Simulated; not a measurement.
# CdS (P6_3mc): H_S, q = −1, part 2 of 2

How does the lattice of CdS (P6_3mc) respond to H_S at charge −1, and which states lie at the filling edge? The model is a cell of 72 host atoms with 1 S taken out and 1 H put in.

Plane-wave PAW DFT, r2SCAN; relaxation and single points of a defect supercell at fixed charge in a uniform background.

So far: The starting structure; Relaxing the atoms, r2SCAN.

### Step 2. Relaxing the atoms, r2SCAN (continued)

Level of this step: plane-wave PAW DFT, r2SCAN; relaxation of all atoms of a defect supercell at fixed charge in a uniform background; PAW set soft_1.

Relaxation path:

| step | energy less that of the first step (eV) | largest force component (eV/Å) |
| --- | --- | --- |
| 1 | 0.0000 | 0.6718 |
| 2 | -0.9017 | 0.3972 |
| 3 | -1.1662 | 0.4247 |
| 4 | -1.4902 | 0.5174 |
| 5 | -1.8228 | 0.6498 |
| 6 | -2.0792 | 0.6612 |
| 7 | -2.2662 | 0.4726 |
| 8 | -2.4005 | 0.3510 |
| 9 | -2.4712 | 0.2711 |
| 10 | -2.5144 | 0.1678 |
| 11 | -2.5318 | 0.0770 |
| 12 | -2.5419 | 0.0418 |
| 13 | -2.5435 | 0.0266 |
| 14 | -2.5468 | 0.0277 |
| 15 | -2.5513 | 0.0740 |
| 16 | -2.5541 | 0.0316 |
| 17 | -2.5556 | 0.0241 |
| 18 | -2.5535 | 0.0663 |
| 19 | -2.5560 | 0.0057 |

Relaxation step 18 was tried and not accepted.

The atoms that moved most (Å, from the sites as typed, ahead of the random displacement, the mean shift of all atoms taken out):

| atom | dx | dy | dz | length |
| --- | --- | --- | --- | --- |
| H35 | 0.251 | 1.360 | 0.836 | 1.616 |
| Cd33 | -0.241 | -0.322 | 0.576 | 0.703 |
| Cd30 | -0.160 | 0.463 | -0.470 | 0.679 |
| Cd38 | 0.462 | -0.204 | -0.172 | 0.533 |
| S60 | -0.241 | -0.166 | 0.175 | 0.341 |
| S32 | 0.012 | 0.092 | -0.286 | 0.301 |
| Cd62 | -0.013 | 0.240 | 0.129 | 0.272 |
| S67 | 0.077 | 0.172 | -0.036 | 0.192 |

The largest force component ends at 0.0057 eV/Å, within the tolerance of 0.02 eV/Å. The energy fell by 2.56 eV, counted from the randomly displaced start.

Neighbours of H35 at the end:

| atom | distance (Å) |
| --- | --- |
| Cd62 | 1.825 |
| Cd38 | 1.913 |
| S67 | 3.201 |
| S43 | 3.288 |
| S64 | 3.292 |
| Cd33 | 3.311 |
| S40 | 3.352 |
| Cd30 | 3.360 |

### Step 3. Single point on the relaxed structure

The relaxed structure is kept and the sampling changed to a 2×2×2 shifted mesh. This run also reports how far each state near the gap is spread.

The sampling is now a 2×2×2 shifted mesh.

File qm1.point/input.yaml:

```yaml
crystal:
  checkpoint: "../qm1.relax.run"
  host: checkpoint
total_charge: -1
basis:
  ecutwfc: 500
  xc_grid: 2
hamiltonian:
  xc: r2scan
  pseudopotentials: { kind: paw, paw: { folder: soft_1 } }
kpoints:
  mp_grid: { grid: [2, 2, 2], shift: [0.5, 0.5, 0.5] }
scf:
  occupations: { method: fermi_dirac, width: 0.01 }
  max_iter: 60
output:
  forces: true
  eigenvalues: true
  charged_corrections:
    epsilon: [6.29, 6.29, 6.38]
    static_epsilon: [9.82, 9.82, 10.49]
    defect_position: [0.555556, 0.444444, 0.438447]
  eigenstates: { localisation: true }
  populations: true
  band_densities: [{ bands: [v1, v1] }, { bands: [c1, c1] }]
  write_density: true
  write_potential: true
  volumetric_format: npy
checkpoint:
  read: "../qm1.relax.run"
  write: "../qm1.point.run"
  compress: false
  write_wavefunctions: false
  write_every: 100000
```

Command:

```bash
$ dft run input.yaml --threads 32 --pin off --max-ram 56524MiB --backend cuda --events-out ev --progress --plain --runs-dir out --max-vram 78GiB
```

Numbers of over 12 decimals in the logs are rounded to 6 here.

The program printed:

```text
crystal.checkpoint: the structure is that of <dir>, a `relax` run, at its step 19: its result, under r2scan at a charge of -1 e; 72 atoms read, 0 with a starting moment; crystal.structure_sha256 for t [...]
[...]
Crystal: 72 atoms, lattice volume = 1829.073 Å³
Basis set: ecut = 500 eV, 46549 PW (Γ), exchange–correlation on 192×192×200 points (8 copies of the dense FFT grid, shifted against one another)
Bands: 560, of which v1, the nominal top of the filled ones, is band 466 counted from 1 (465 counted from 0)
[...]
SCF iter   2: F=—  HF=-329423.148366 eV  |F-HF|=—  |Δ(HF+E_count)|=   1.57e-2  Δρ=4.02e-4  dr2=3.00e-3  dr2_τ=5.93e-5  ethr=1.25e-6  ⟨swp⟩=2.0  Hψ=2531  notcnv=0
[...]
SCF iter   5: F=—  HF=-329423.174168 eV  |F-HF|=—  |Δ(HF+E_count)|=   4.57e-6  Δρ=1.13e-5  dr2=1.89e-6  dr2_τ=8.28e-8  ethr=1.38e-9  ⟨swp⟩=2.0  Hψ=3886  notcnv=0
SCF iter   6: F=—  HF=-329423.174168 eV  |F-HF|=—  |Δ(HF+E_count)|=   5.52e-8  Δρ=2.22e-6  dr2=1.09e-7  dr2_τ=8.29e-9  ethr=2.02e-10  ⟨swp⟩=2.0  Hψ=3886  notcnv=0
[...]
SCF 1 converged in 7 iterations: F = -329423.174168 eV  dr2 = 1.15e-8
[...]
SCF converged after 7 iterations
[...]
--- Löwdin populations: 72 sites ---
[...]
spilling = 0.007285 (of n_electrons = 932.000000)
--- Band densities, each state counted as filled ---
[...]
```

Elapsed: 8.3 s, on 1 × NVIDIA GB200 with 32 threads of Arm Neoverse V2, shared host; peak memory 4 GiB.

Reading the cycles: dr2 is the Hartree energy of the density residual (eV), the measure of convergence; HF is the Harris–Foulkes estimate of the energy, which meets the free energy F at convergence.

Under r2SCAN at a 2×2×2 shifted mesh the largest force component on this structure is 0.05 eV/Å.

States next to the filling edge at the first k-point, on the run's own zero (eigenstates.tsv). The participation number counts the atoms that a state is spread over, of 72; bands count from 0.

| spin | band | energy (eV) | occupation | participation | largest share on | share |
| --- | --- | --- | --- | --- | --- | --- |
| both | 460 | 5.780 | 2.00 | 44.9 | S11 | 0.04 |
| both | 461 | 5.819 | 2.00 | 43.3 | S67 | 0.06 |
| both | 462 | 5.835 | 2.00 | 41.7 | S39 | 0.05 |
| both | 463 | 5.934 | 2.00 | 46.5 | S27 | 0.04 |
| both | 464 | 5.988 | 2.00 | 45.8 | S3 | 0.05 |
| both | 465 | 6.946 | 2.00 | 10.6 | Cd30 | 0.18 |
| both | 466 | 8.955 | 0.00 | 37.2 | Cd38 | 0.09 |
| both | 467 | 9.014 | 0.00 | 52.9 | Cd38 | 0.07 |
| both | 468 | 9.178 | 0.00 | 24.5 | Cd30 | 0.12 |
| both | 469 | 9.655 | 0.00 | 57.8 | Cd38 | 0.04 |
| both | 470 | 9.735 | 0.00 | 60.0 | Cd69 | 0.04 |

Under r2SCAN at the first k-point of a 2×2×2 shifted mesh, the highest filled state is spread over 11 of 72 atoms, and the lowest empty one, 2.01 eV above it, is spread over 37 of 72 atoms.

From the caveats of place-levels on the r2SCAN run of this state at a 2×2×2 shifted mesh, each cut to its opening words:

- charge −1: its displacements don't fall off away from the defect: farther atoms stand 0.06 Å off the host's places

### Step 4. Outcome

```yaml
charge: −1
total_moment: none, the run has no spin polarisation
energy_gained_in_the_first_finished_relaxation_of_this_state_as_set_up: 2.56 eV, from the randomly displaced start
largest_displacement_from_the_ideal_sites: 1.62 Å
neighbours_of_h35: Cd 1.82, Cd 1.91, S 3.20, S 3.29, S 3.29, Cd 3.31, S 3.35, Cd 3.36 Å
move_of_h35_off_its_site: 1.62 Å
highest_filled_state_at_the_first_k_point: spread over 11 of 72 atoms
lowest_empty_state_at_the_first_k_point: 2.01 eV above it, spread over 37 of 72 atoms
```

At charge −1 the cell relaxes by 2.56 eV from its start (a figure that depends in part on that start) in its first finished relaxation; after the last one (r2SCAN) atoms stand up to 1.62 Å from the ideal sites; at the first k-point the highest filled state is spread over 11 of 72 atoms and the lowest empty one lies 2.01 eV above it. place-levels (r2SCAN) holds charge −1 at 0 μB, and puts (0/−1) at 1.45 eV (no change of the lowest state) above the valence top, with a gap of 1.63 eV. The energy fell by 2.556 eV from the randomly displaced start; against the sites as typed, H35 ends farthest off, by 1.62 Å, once the mean shift is taken out. H35 ends 1.61 Å from where it was put, so the defect's name tells the start alone. Against a neutral run at the same places, place-levels reads the difference in charge as narrow (1.80 Å where it is widest against the cell, wide from 1.87 Å); the carrier so read can be that of either run. Keep in mind: r2SCAN makes the gap too small and tends to spread out bound carriers; spin–orbit coupling, which can matter with heavy atoms, is left out.

[Logs are printed without paths, hosts, clocks, repeated set-up lines and the standing remarks that a program may print on its own settings, such as how far it seeks lower states.]

[Hosts, paths, dates, database ids (printed as entryN), source tags and the programs' standing remarks are cut or masked in the printed files.]

[A defect's name tells the site on which it was built; relaxed atoms can leave that site.]

[For some hosts the program warned that the k-mesh of the response run may be too coarse for force constants and the static dielectric constant; such warnings are not shown here.]
